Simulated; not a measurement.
# C_P in BP (F-43m), charge 0

Wanted: the geometry of C_P at charge 0 in BP (F-43m), and the states that it brings. We take a cell of 64 host atoms with 1 P taken out and 1 C put in.

Method: plane-wave PAW DFT, r2SCAN; relaxation and single points of a defect supercell.

**1. The structure**

The cell holds 64 atoms: 32 B, 31 P and 1 C. Its edges and angles: a = 9.073 Å, b = 9.073 Å, c = 9.073 Å, α = 90.0°, β = 90.0°, γ = 90.0°. It derives from BP (space group F-43m). Nearest the centre at fractional (0.375, 0.375, 0.375): C8 at 0.00 Å, B12 at 1.96 Å, B19 at 1.96 Å, B34 at 1.96 Å, B57 at 1.96 Å, P15 at 3.21 Å, P14 at 3.21 Å, P5 at 3.21 Å.

As a file:

```xyz
64
Lattice="9.0731 0.0000 0.0000 0.0000 0.0000 -9.0731 0.0000 9.0731 0.0000" Properties=species:S:1:pos:R:3 pbc="T T T"
B     0.0000    0.0000    0.0000
B     0.0000    2.2683   -2.2683
B     2.2683    2.2683    0.0000
B     2.2683    0.0000   -2.2683
P     1.1341    3.4024   -1.1341
P     1.1341    1.1341   -3.4024
P     3.4024    1.1341   -1.1341
C     3.4024    3.4024   -3.4024
B     0.0000    4.5365    0.0000
B     0.0000    6.8048   -2.2683
B     2.2683    6.8048    0.0000
B     2.2683    4.5365   -2.2683
P     1.1341    7.9389   -1.1341
P     1.1341    5.6707   -3.4024
P     3.4024    5.6707   -1.1341
P     3.4024    7.9389   -3.4024
B     0.0000    0.0000   -4.5365
B     0.0000    2.2683   -6.8048
B     2.2683    2.2683   -4.5365
B     2.2683    0.0000   -6.8048
P     1.1341    3.4024   -5.6707
P     1.1341    1.1341   -7.9389
P     3.4024    1.1341   -5.6707
P     3.4024    3.4024   -7.9389
B     0.0000    4.5365   -4.5365
B     0.0000    6.8048   -6.8048
B     2.2683    6.8048   -4.5365
B     2.2683    4.5365   -6.8048
P     1.1341    7.9389   -5.6707
P     1.1341    5.6707   -7.9389
P     3.4024    5.6707   -5.6707
P     3.4024    7.9389   -7.9389
B     4.5365    0.0000    0.0000
B     4.5365    2.2683   -2.2683
B     6.8048    2.2683    0.0000
B     6.8048    0.0000   -2.2683
P     5.6707    3.4024   -1.1341
P     5.6707    1.1341   -3.4024
P     7.9389    1.1341   -1.1341
P     7.9389    3.4024   -3.4024
B     4.5365    4.5365    0.0000
B     4.5365    6.8048   -2.2683
B     6.8048    6.8048    0.0000
B     6.8048    4.5365   -2.2683
P     5.6707    7.9389   -1.1341
P     5.6707    5.6707   -3.4024
P     7.9389    5.6707   -1.1341
P     7.9389    7.9389   -3.4024
B     4.5365    0.0000   -4.5365
B     4.5365    2.2683   -6.8048
B     6.8048    2.2683   -4.5365
B     6.8048    0.0000   -6.8048
P     5.6707    3.4024   -5.6707
P     5.6707    1.1341   -7.9389
P     7.9389    1.1341   -5.6707
P     7.9389    3.4024   -7.9389
B     4.5365    4.5365   -4.5365
B     4.5365    6.8048   -6.8048
B     6.8048    6.8048   -4.5365
B     6.8048    4.5365   -6.8048
P     5.6707    7.9389   -5.6707
P     5.6707    5.6707   -7.9389
P     7.9389    5.6707   -5.6707
P     7.9389    7.9389   -7.9389
```

The host's dielectric constants go in as inputs: 9.31 for the electrons alone, 9.42 with the ions, computed on the host (DFPT, PBEsol, on the r2SCAN cell), and a cell off the functional's own equilibrium shifts the ionic part.

The cell's shortest repeat is 9.1 Å.

The total moment is held at 1 μB.

**2. Relaxing the atoms, r2SCAN**

Each atom starts 0.05 Å or so off its site in a random direction: a symmetric start keeps its symmetry, and would miss off-centre moves and Jahn–Teller distortions. Forces are taken at the zone centre alone. The electron count is odd, so at least one spin is unpaired; this run locks the moment at 1 μB.

q0_M1.relax_smeared/input.yaml

```yaml
crystal:
  lattice:
    - [4.53654177, 0.0, 0.0]
    - [0.0, 0.0, -4.53654177]
    - [0.0, 4.53654177, 0.0]
  atoms:
    - { symbol: B, position: [0.0, 0.0, 0.0] }
    - { symbol: B, position: [0.0, 0.5, 0.5] }
    - { symbol: B, position: [0.5, 0.0, 0.5] }
    - { symbol: B, position: [0.5, 0.5, 0.0] }
    - { symbol: P, position: [0.25, 0.25, 0.75] }
    - { symbol: P, position: [0.25, 0.75, 0.25] }
    - { symbol: P, position: [0.75, 0.25, 0.25] }
    - { symbol: P, position: [0.75, 0.75, 0.75] }
  supercell: [2, 2, 2]
  defects: [{ substitution: { at: 7, symbol: C } }]
basis:
  ecutwfc: 500
  xc_grid: 2
hamiltonian:
  xc: r2scan
kpoints:
  mp_grid: { grid: [1, 1, 1] }
magnetization:
  spin_polarized: true
  initial_magnetization: 1
  spin_locking: { lock_magnetization: hard }
scf:
  occupations: { method: fermi_dirac, width: 0.01 }
  max_iter: 100
output:
  forces: true
  charged_corrections: { epsilon: 9.31, static_epsilon: 9.42 }
relax:
  f_tol: 0.01
  max_steps: 80
  random_displacement: { amplitude: 0.05, seed: 9034 }
checkpoint:
  write: "../q0_M1.relax_smeared.run"
  compress: false
  write_wavefunctions: true
  write_every: 100000
```

The run is started by

```sh
> dft run input.yaml --threads 4 --pin off --max-ram 9420MiB --backend cpu --events-out ev --progress --plain --runs-dir out
```

Numbers of over 12 decimals in the logs are rounded to 6 here.

What it wrote:

```text
[... repeated set-up lines and file paths are left out, and long positions are rounded to six places ...]
Warning: This run holds its total moment fixed (magnetization.spin_locking.lock_magnetization: hard) and mixes its density by anderson or broyden (scf.mixing.algorithm, typed or taken by auto). [...]
Engine: dft, aarch64-unknown-linux-gnu
Pseudopotentials: kind: paw
Pseudopotential: B, paw, valence charge 3, recommended cutoff 500 eV (meta_gga), B.paw
Pseudopotential: P, paw, valence charge 5, recommended cutoff 500 eV (meta_gga), P.paw
Pseudopotential: C, paw, valence charge 4, recommended cutoff 500 eV (meta_gga), C.paw
Functional definition: r2SCAN
  parameter k0 = 0.174
  parameter k1 = 0.065
  parameter a1 = 4.9479
  exchange = r2scan_x(k0 = k0, k1 = k1, a1 = a1)
  correlation = r2scan_c
Crystal: 64 atoms, lattice volume = 746.904 Å³
Basis set: ecut = 500 eV, 18949 PW (Γ), exchange–correlation on 144×144×144 points (8 copies of the dense FFT grid, shifted against one another)
Bands: 192, of which v1, the nominal top of the filled ones, is band 128 counted from 1 (127 counted from 0)
Symmetry: 1 space group operations
k-points: 1
Non-local potential: B, projectors of the file, l = 0: 2, l = 1: 2, l = 2: 1
Non-local potential: P, projectors of the file, l = 0: 2, l = 1: 2, l = 2: 2
Non-local potential: C, projectors of the file, l = 0: 2, l = 1: 2, l = 2: 1
PAW form: soft (Blöchl's): semilocal exchange-correlation on the pseudo side does not see the compensation charge
PAW frozen core: B, regenerated for the run's functional (the file was generated under x = pbe(κ = 0.804, μ = 0.219515), c = pbe(β = 0.066725))
PAW frozen core: P, regenerated for the run's functional (the file was generated under x = pbe(κ = 0.804, μ = 0.219515), c = pbe(β = 0.066725))
PAW frozen core: C, regenerated for the run's functional (the file was generated under x = pbe(κ = 0.804, μ = 0.219515), c = pbe(β = 0.066725))
PAW one-centre angular grid: B, 302 points (default); XC on 160 Gauss nodes
PAW one-centre angular grid: P, 302 points (default); XC on 160 Gauss nodes
PAW one-centre angular grid: C, 302 points (default); XC on 239 of its mesh's 2573 points in the sphere
Initial density: superposition of atomic densities (chi_scale 0.1, normalization cell, long waves kept (reshape's long-wave potential 0.14 eV rms))
Starting moments: Σ|m| = 1 μB on 64 of 64 sites
Initial wavefunctions: pseudopotential atomic-orbital guess
Functional: x = r2scan, c = r2scan; τ floored in thin density (d = 2e-4 eV/Å³)
SCF iter   1: F=—  HF=-28826.687412 eV  |F-HF|=—  |Δ(HF+E_count)|=         —  Δρ=4.40e-2 (↑4.40e-2 ↓4.31e-2)  dr2=5.87e1  dr2_τ=1.68e0  dr2_m=7.83e-3  M=1.000 μB ∫|m|=1.005 μB  β_m=1.20  ethr=3.10e-3  ⟨swp⟩=7.0  Hψ=1952  notcnv=0  defer=50
preconditioner: auto → Resta (q_TF=auto, 2.281 Å⁻¹)  ε∞=4.5  [insulator: Δε(μ)=0.059 eV  Ē_g=11.574 eV  σ=0.010 eV  W_gap=0.90  n_scr=146 (ndim 8)  ℏωp=21.7 eV  f_vac=0.000  D(μ)=9.34/eV (n_scr^D=32)  ε∞_Penn≈4.5]
spin=Collinear: Resta preconditioning applied to the charge; magnetization (m = ρ↑ − ρ↓) channel mixes plain (no charge-response kernel on spin).
SCF iter   2: F=—  HF=-28818.292659 eV  |F-HF|=—  |Δ(HF+E_count)|=    8.39e0  Δρ=3.03e-2 (↑3.03e-2 ↓3.02e-2)  dr2=2.69e1  dr2_τ=4.89e-2  dr2_m=3.49e-4  M=1.000 μB ∫|m|=1.183 μB  β_m=1.20  ethr=3.10e-3  ⟨swp⟩=2.0  Hψ=629  notcnv=0  defer=118  κ⁻¹=1.0e0(r=1)
SCF iter   3: F=—  HF=-28814.306469 eV  |F-HF|=—  |Δ(HF+E_count)|=    3.99e0  Δρ=1.05e-2 (↑1.04e-2 ↓1.05e-2)  dr2=2.99e0  dr2_τ=1.14e-2  dr2_m=5.75e-4  M=1.000 μB ∫|m|=1.296 μB  β_m=1.20  ethr=3.10e-3  ⟨swp⟩=2.0  Hψ=532  notcnv=0  defer=118  κ⁻¹=5.6e-2(r=2)
SCF iter   4: F=—  HF=-28814.247668 eV  |F-HF|=—  |Δ(HF+E_count)|=   5.88e-2  Δρ=5.31e-3 (↑5.30e-3 ↓5.31e-3)  dr2=8.61e-1  dr2_τ=2.06e-3  dr2_m=4.72e-5  M=1.000 μB ∫|m|=1.222 μB  β_m=1.20  ethr=1.17e-3  ⟨swp⟩=2.5  Hψ=372  notcnv=0  defer=118  κ⁻¹=7.7e-3(r=3)
SCF iter   5: F=—  HF=-28814.204221 eV  |F-HF|=—  |Δ(HF+E_count)|=   4.34e-2  Δρ=1.16e-3 (↑1.02e-3 ↓1.16e-3)  dr2=1.73e-2  dr2_τ=8.19e-4  dr2_m=1.83e-4  M=1.000 μB ∫|m|=1.154 μB  β_m=1.20  ethr=3.38e-4  ⟨swp⟩=2.5  Hψ=486  notcnv=0  defer=118  κ⁻¹=6.8e-5(r=4)
SCF iter   6: F=—  HF=-28814.209103 eV  |F-HF|=—  |Δ(HF+E_count)|=   4.88e-3  Δρ=6.30e-4 (↑6.30e-4 ↓5.81e-4)  dr2=5.75e-3  dr2_τ=2.12e-4  dr2_m=3.43e-5  M=1.000 μB ∫|m|=1.208 μB  β_m=1.20  ethr=6.79e-6  ⟨swp⟩=3.5  Hψ=607  notcnv=0  defer=118  κ⁻¹=4.7e-5(r=5)
SCF iter   7: F=—  HF=-28814.212271 eV  |F-HF|=—  |Δ(HF+E_count)|=   3.17e-3  Δρ=2.47e-4 (↑2.47e-4 ↓2.14e-4)  dr2=8.60e-4  dr2_τ=1.69e-5  dr2_m=2.15e-5  M=1.000 μB ∫|m|=1.216 μB  β_m=1.20  ethr=2.25e-6  ⟨swp⟩=3.0  Hψ=707  notcnv=0  defer=118  κ⁻¹=1.9e-5(r=6)
SCF iter   8: F=—  HF=-28814.213446 eV  |F-HF|=—  |Δ(HF+E_count)|=   1.18e-3  Δρ=7.60e-5 (↑6.67e-5 ↓7.60e-5)  dr2=9.79e-5  dr2_τ=1.42e-6  dr2_m=2.38e-6  M=1.000 μB ∫|m|=1.198 μB  β_m=1.20  ethr=3.37e-7  ⟨swp⟩=2.0  Hψ=521  notcnv=0  defer=118  κ⁻¹=3.6e-6(r=7)
SCF iter   9: F=—  HF=-28814.213469 eV  |F-HF|=—  |Δ(HF+E_count)|=   2.28e-5  Δρ=2.80e-5 (↑2.80e-5 ↓2.10e-5)  dr2=1.15e-5  dr2_τ=6.40e-7  dr2_m=7.46e-7  M=1.000 μB ∫|m|=1.197 μB  β_m=1.20  ethr=3.84e-8  ⟨swp⟩=2.5  Hψ=546  notcnv=0  defer=118  κ⁻¹=8.7e-7(r=8)
SCF iter  10: F=—  HF=-28814.213458 eV  |F-HF|=—  |Δ(HF+E_count)|=   1.10e-5  Δρ=1.28e-5 (↑1.03e-5 ↓1.28e-5)  dr2=2.14e-6  dr2_τ=1.97e-7  dr2_m=2.54e-7  M=1.000 μB ∫|m|=1.198 μB  β_m=1.20  ethr=9.80e-10  ⟨swp⟩=5.0  Hψ=1129  notcnv=0  κ⁻¹=1.2e-7(r=8)
SCF iter  11: F=—  HF=-28814.213456 eV  |F-HF|=—  |Δ(HF+E_count)|=   1.92e-6  Δρ=1.02e-5 (↑7.05e-6 ↓1.02e-5)  dr2=1.51e-6  dr2_τ=8.43e-8  dr2_m=6.57e-8  M=1.000 μB ∫|m|=1.198 μB  β_m=1.20  ethr=8.38e-10  ⟨swp⟩=4.0  Hψ=939  notcnv=0  κ⁻¹=1.5e-7(r=8)
SCF iter  12: F=-28814.213454 eV  HF=-28814.213454 eV  |F-HF|=8.10e-7  |Δ(HF+E_count)|=   1.37e-6  Δρ=5.57e-6 (↑4.78e-6 ↓5.57e-6)  dr2=5.68e-7  dr2_τ=2.64e-8  dr2_m=5.51e-9  M=1.000 μB ∫|m|=1.197 μB  ethr=5.91e-10  ⟨swp⟩=4.0  Hψ=905  notcnv=0
SCF 1 converged in 12 iterations: F = -28814.213454 eV  dr2 = 5.68e-7
  greatest PAW one-centre occupation: 0.772 electrons in one spin orbital (limit 2), on the P atom at site 55 (counted from 0), in its partial waves of l = 0
relax step   1: F+E_penalty+E_count = -28814.21345361 eV  Δ(F+E_penalty+E_count) = +0.000e0 eV  max|allowed force component| = 2.189e0 eV/Å  Δτ_max = 0.0000 Å  (12 SCF iters, dr2 threshold 2.50e-6 eV, accepted)
[... the SCF cycles and remarks between the steps are left out from here to the last step ...]
relax step   2: F+E_penalty+E_count = -28816.64329911 eV  Δ(F+E_penalty+E_count) = -2.430e0 eV  max|allowed force component| = 1.161e0 eV/Å  Δτ_max = 0.1963 Å  (8 SCF iters, dr2 threshold 1.00e-4 eV, accepted)
relax step   3: F+E_penalty+E_count = -28817.20535801 eV  Δ(F+E_penalty+E_count) = -5.621e-1 eV  max|allowed force component| = 2.891e-1 eV/Å  Δτ_max = 0.1098 Å  (7 SCF iters, dr2 threshold 8.42e-5 eV, accepted)
relax step   4: F+E_penalty+E_count = -28817.18020262 eV  Δ(F+E_penalty+E_count) = +2.516e-2 eV  max|allowed force component| = 5.596e-1 eV/Å  Δτ_max = 0.0652 Å  (8 SCF iters, dr2 threshold 5.22e-6 eV, rejected (line search))
relax step   5: F+E_penalty+E_count = -28817.23863161 eV  Δ(F+E_penalty+E_count) = -3.327e-2 eV  max|allowed force component| = 6.762e-2 eV/Å  Δτ_max = 0.0214 Å  (11 SCF iters, accepted)
relax step   6: F+E_penalty+E_count = -28817.24072851 eV  Δ(F+E_penalty+E_count) = -2.097e-3 eV  max|allowed force component| = 1.745e-2 eV/Å  Δτ_max = 0.0046 Å  (8 SCF iters, dr2 threshold 2.86e-7 eV, accepted)
relax step   7: F+E_penalty+E_count = -28817.24085032 eV  Δ(F+E_penalty+E_count) = -1.218e-4 eV  max|allowed force component| = 5.815e-3 eV/Å  Δτ_max = 0.0011 Å  (6 SCF iters, accepted)
SCF iter   1: F=—  HF=-28817.240861 eV  |F-HF|=—  |Δ(HF+E_count)|=         —  Δρ=1.44e-5 (↑1.10e-5 ↓1.44e-5)  dr2=3.64e-6  dr2_τ=5.00e-7  dr2_m=8.44e-8  M=1.000 μB ∫|m|=1.180 μB  β_m=1.20  ethr=1.26e-8  ⟨swp⟩=4.0  Hψ=881  notcnv=0  defer=116
SCF iter   2: F=—  HF=-28817.240862 eV  |F-HF|=—  |Δ(HF+E_count)|=   9.00e-7  Δρ=9.73e-6 (↑8.85e-6 ↓9.73e-6)  dr2=1.89e-6  dr2_τ=4.30e-9  dr2_m=6.75e-9  M=1.000 μB ∫|m|=1.180 μB  β_m=1.20  ethr=1.43e-9  ⟨swp⟩=2.0  Hψ=569  notcnv=0  defer=116  κ⁻¹=1.0e0(r=1)
SCF iter   3: F=—  HF=-28817.240861 eV  |F-HF|=—  |Δ(HF+E_count)|=   2.66e-7  Δρ=4.58e-6 (↑4.58e-6 ↓4.17e-6)  dr2=3.75e-7  dr2_τ=1.14e-9  dr2_m=1.04e-9  M=1.000 μB ∫|m|=1.180 μB  β_m=1.20  ethr=7.43e-10  ⟨swp⟩=2.0  Hψ=474  notcnv=0  defer=116  κ⁻¹=2.2e-1(r=2)
SCF iter   4: F=—  HF=-28817.240861 eV  |F-HF|=—  |Δ(HF+E_count)|=   3.43e-8  Δρ=1.33e-6 (↑1.33e-6 ↓9.10e-7)  dr2=2.46e-8  dr2_τ=8.51e-11  dr2_m=1.49e-9  M=1.000 μB ∫|m|=1.180 μB  β_m=1.20  ethr=3.92e-11  ⟨swp⟩=3.0  Hψ=1142  notcnv=0  κ⁻¹=8.0e-3(r=3)
SCF iter   5: F=-28817.240861 eV  HF=-28817.240861 eV  |F-HF|=1.49e-9  |Δ(HF+E_count)|=   1.07e-8  Δρ=4.85e-7 (↑4.26e-7 ↓4.85e-7)  dr2=3.67e-9  dr2_τ=1.41e-11  dr2_m=1.59e-10  M=1.000 μB ∫|m|=1.180 μB  ethr=9.63e-12  ⟨swp⟩=4.0  Hψ=963  notcnv=0
SCF 8 converged in 5 iterations: F = -28817.240861 eV  dr2 = 3.67e-9
relax step   8: F+E_penalty+E_count = -28817.24086135 eV  Δ(F+E_penalty+E_count) = -1.103e-5 eV  max|allowed force component| = 1.648e-3 eV/Å  Δτ_max = 0.0004 Å  (5 SCF iters, accepted)
NSCF: frozen V_eff on 1 k-points
the band table was solved once a step of the walk had ended and its energy, with any forces and stress, was formed, with the checks that follow a solve (2022 applications of the Hamiltonian). They found nothing against the state; [...]
iter 1 solved again at ethr=1.45e-12 eV; its pass at ethr=3.10e-3 eV (dr2=3.69e-9 eV) is discarded
SCF iter   1: F=—  HF=-28817.240861 eV  |F-HF|=—  |Δ(HF+E_count)|=         —  Δρ=4.85e-7 (↑4.26e-7 ↓4.85e-7)  dr2=3.67e-9  dr2_τ=1.41e-11  dr2_m=1.58e-10  M=1.000 μB ∫|m|=1.180 μB  β_m=1.20  ethr=1.45e-12  ⟨swp⟩=2.0  Hψ=1214  notcnv=0
SCF iter   2: F=-28817.240861 eV  HF=-28817.240861 eV  |F-HF|=7.75e-10  |Δ(HF+E_count)|=   1.46e-9  Δρ=3.55e-7 (↑3.22e-7 ↓3.55e-7)  dr2=2.12e-9  dr2_τ=5.14e-12  dr2_m=1.93e-11  M=1.000 μB ∫|m|=1.180 μB  ethr=1.44e-12  ⟨swp⟩=2.0  Hψ=647  notcnv=0
SCF 9 converged in 2 iterations: F = -28817.240861 eV  dr2 = 2.12e-9
NSCF: frozen V_eff on 1 k-points
the band table was solved once a step of the walk had ended and its energy, with any forces and stress, was formed, with the checks that follow a solve (1445 applications of the Hamiltonian). They found nothing against the state; [...]
SCF converged after 2 iterations
Stability not checked: this state was not tested for a lower state beside it, because the mixer in use, unlike msr1, does not test its closes by its own steps (another_mixer; see scf.mixing.algorithm and scf.lower_state_search)
Magnetization: 1.0000 μB (128.0000 up, 127.0000 down)
Absolute magnetization: 1.1822 μB (∫|ρ↑−ρ↓|, with the PAW one-centre terms)
Spin contamination: 0.0009 ħ² per cell (⟨S²⟩ above its minimum at these occupations)
Per-site moments (μB) at R_I (Å): [(0.011310, 0.808581), (0.012431, 0.806987), (0.010715, 0.806838), [... 61 left out ...]
Free energy (F): -28817.240861 eV
Harris-Foulkes:  -28817.240861 eV  (|F-HF|=7.75e-10)
Internal energy: -28817.240861 eV  (E = F + TS)
E sigma→0 (E₀):  -28817.240861 eV
Entropy (-TS):   -0.000001 eV (-0.000 meV/atom)
Fermi energy:    9.339085 (↑ 9.966894, ↓ 9.274996) eV
--- Per-component energies (eV) ---
  E_band       = 596.053591
  E_kinetic    = 3902.850050
  E_local      = -2222.822541  (includes V_loc(G=0)·N_el)
  E_nonlocal   = 1400.869217
  E_hartree    = 572.575499
  E_xc         = -2897.396102
  E_vxc        = -3450.338512  (∫ρ·V_xc dr)
  E_paw        = -20510.567672  (= ΣΔE_a)
  E_vpaw       = -337.525761  (= ΣTr[D̂ρ^β])
  E_aug_tail   = -0.000029  (compensation charges beyond the density's cutoff)
  E_vtau       = 157.870183  (kinetic-family band-sum trace: ∫τ·v_τ [+ j·A + Jᵃ·Aᵃ] dr)
  E_ewald      = -9059.318255
  E_core_change = -3.431027  (= ΣΔE_core)
  E_smearing   = -0.000001  (= −TS)
  E_closure    = 0.000000  (closes the sum)
  Σ components = -28817.240861   (vs F -28817.240861, Δ=0.00e0)
--- Forces (eV/Å), atoms counted from 1 ---
  atom   1  B     -0.00033032     0.00002862     0.00044481
  atom   2  B     -0.00011507    -0.00037824     0.00040478
  [... 2 atoms left out ...]
  atom   5  P      0.00020583     0.00029132    -0.00062345
  [... 2 atoms left out ...]
  atom   8  C     -0.00025010    -0.00023962    -0.00168509
  [... 3 atoms left out ...]
  atom  12  B     -0.00068384     0.00061017     0.00083856
  [... 1 atom left out ...]
  atom  14  P      0.00028858    -0.00026284    -0.00020960
  atom  15  P      0.00019647    -0.00007390    -0.00072347
  [... 3 atoms left out ...]
  atom  19  B      0.00038182     0.00064134     0.00132086
  [... 3 atoms left out ...]
  atom  23  P      0.00040463    -0.00035940    -0.00075045
  [... 7 atoms left out ...]
  atom  31  P      0.00019549     0.00032400    -0.00044400
  [... 2 atoms left out ...]
  atom  34  B      0.00058421    -0.00047106     0.00118627
  [... 22 atoms left out ...]
  atom  57  B      0.00003345     0.00008171     0.00078850
  [... 7 atoms left out ...]
  max |Σ_I F_I| component: 2.12e-3 eV/Å
--- Band table (eV) ---
  k-point 0 ↑: bands = ["-7.1049", "-5.5587", "-5.5587", "-5.5549", [... 184 left out ...] "16.0165", "16.0683", "16.0683", "16.0817"]
  k-point 0 ↓: bands = ["-7.0880", "-5.5409", "-5.5409", "-5.5358", [... 184 left out ...] "16.0489", "16.0853", "16.0853", "16.1128"]
--- Relaxed structure (8 steps of the walk, 7 accepted, 0 SCFs on fresh bases) ---
  F+E_penalty+E_count = -28817.24086135 eV   max|allowed force component| = 1.648e-3 eV/Å
  atoms:
    - { symbol: B, position: [-0.000252, 0.000407, -0.000559] }
    - { symbol: B, position: [-6.1402342860459e-5, 0.250242, 0.249082] }
    [... 2 atoms left out ...]
    - { symbol: P, position: [0.129604, 0.128653, 0.374727] }
    [... 2 atoms left out ...]
    - { symbol: C, position: [0.376597, 0.373574, 0.376293] }
    [... 3 atoms left out ...]
    - { symbol: B, position: [0.265050, 0.266265, 0.483607] }
    [... 1 atom left out ...]
    - { symbol: P, position: [0.129604, 0.375141, 0.621218] }
    - { symbol: P, position: [0.375899, 0.128357, 0.621515] }
    [... 3 atoms left out ...]
    - { symbol: B, position: [0.264568, 0.485616, 0.264262] }
    [... 3 atoms left out ...]
    - { symbol: P, position: [0.376108, 0.620648, 0.129225] }
    [... 7 atoms left out ...]
    - { symbol: P, position: [0.375034, 0.620572, 0.621216] }
    [... 2 atoms left out ...]
    - { symbol: B, position: [0.483911, 0.266268, 0.264744] }
    [... 22 atoms left out ...]
    - { symbol: B, position: [0.483916, 0.485138, 0.483611] }
    [... 7 atoms left out ...]
```

It took 2.3 min on 4 threads of Arm Neoverse V1, shared host; peak memory 1.6 GiB; 9 min of CPU time.

Relaxation path:

| step | energy less that of the first step (eV) | largest force component (eV/Å) |
| --- | --- | --- |
| 1 | 0.0000 | 2.1888 |
| 2 | -2.4298 | 1.1606 |
| 3 | -2.9919 | 0.2891 |
| 4 | -2.9667 | 0.5596 |
| 5 | -3.0252 | 0.0676 |
| 6 | -3.0273 | 0.0175 |
| 7 | -3.0274 | 0.0058 |
| 8 | -3.0274 | 0.0016 |

Relaxation step 4 was tried and not accepted.

The atoms that moved most (Å, from the sites as typed, ahead of the random displacement, the mean shift of all atoms taken out):

| atom | dx | dy | dz | length |
| --- | --- | --- | --- | --- |
| B34 | -0.147 | 0.136 | -0.147 | 0.248 |
| B12 | 0.136 | -0.147 | -0.147 | 0.248 |
| B57 | -0.147 | -0.147 | 0.135 | 0.248 |
| B19 | 0.131 | 0.131 | 0.131 | 0.227 |
| P23 | 0.009 | 0.040 | 0.040 | 0.057 |
| P21 | 0.040 | 0.009 | 0.040 | 0.057 |
| P6 | 0.040 | 0.040 | 0.009 | 0.057 |
| P53 | -0.033 | -0.001 | 0.041 | 0.052 |

The largest force component ends at 0.0016 eV/Å, within the tolerance of 0.01 eV/Å. The energy fell by 3.03 eV, counted from the randomly displaced start.

Neighbours of C8 at the end:

| atom | distance (Å) |
| --- | --- |
| B34 | 1.709 |
| B12 | 1.709 |
| B57 | 1.709 |
| B19 | 1.761 |
| P37 | 3.146 |
| P15 | 3.146 |
| P46 | 3.147 |
| P7 | 3.156 |
| P5 | 3.156 |
| P38 | 3.156 |
| P14 | 3.156 |
| P53 | 3.156 |
| P31 | 3.156 |
| P6 | 3.170 |
| P23 | 3.170 |
| P21 | 3.170 |

[end of part 1 of 3]

[Logs are printed without paths, hosts, clocks, repeated set-up lines and the standing remarks that a program may print on its own settings, such as how far it seeks lower states.]

[Hosts, paths, dates, database ids (printed as entryN), source tags and the programs' standing remarks are cut or masked in the printed files.]

[A defect's name tells the site on which it was built; relaxed atoms can leave that site.]

[For some hosts the program warned that the k-mesh of the response run may be too coarse for force constants and the static dielectric constant; such warnings are not shown here.]
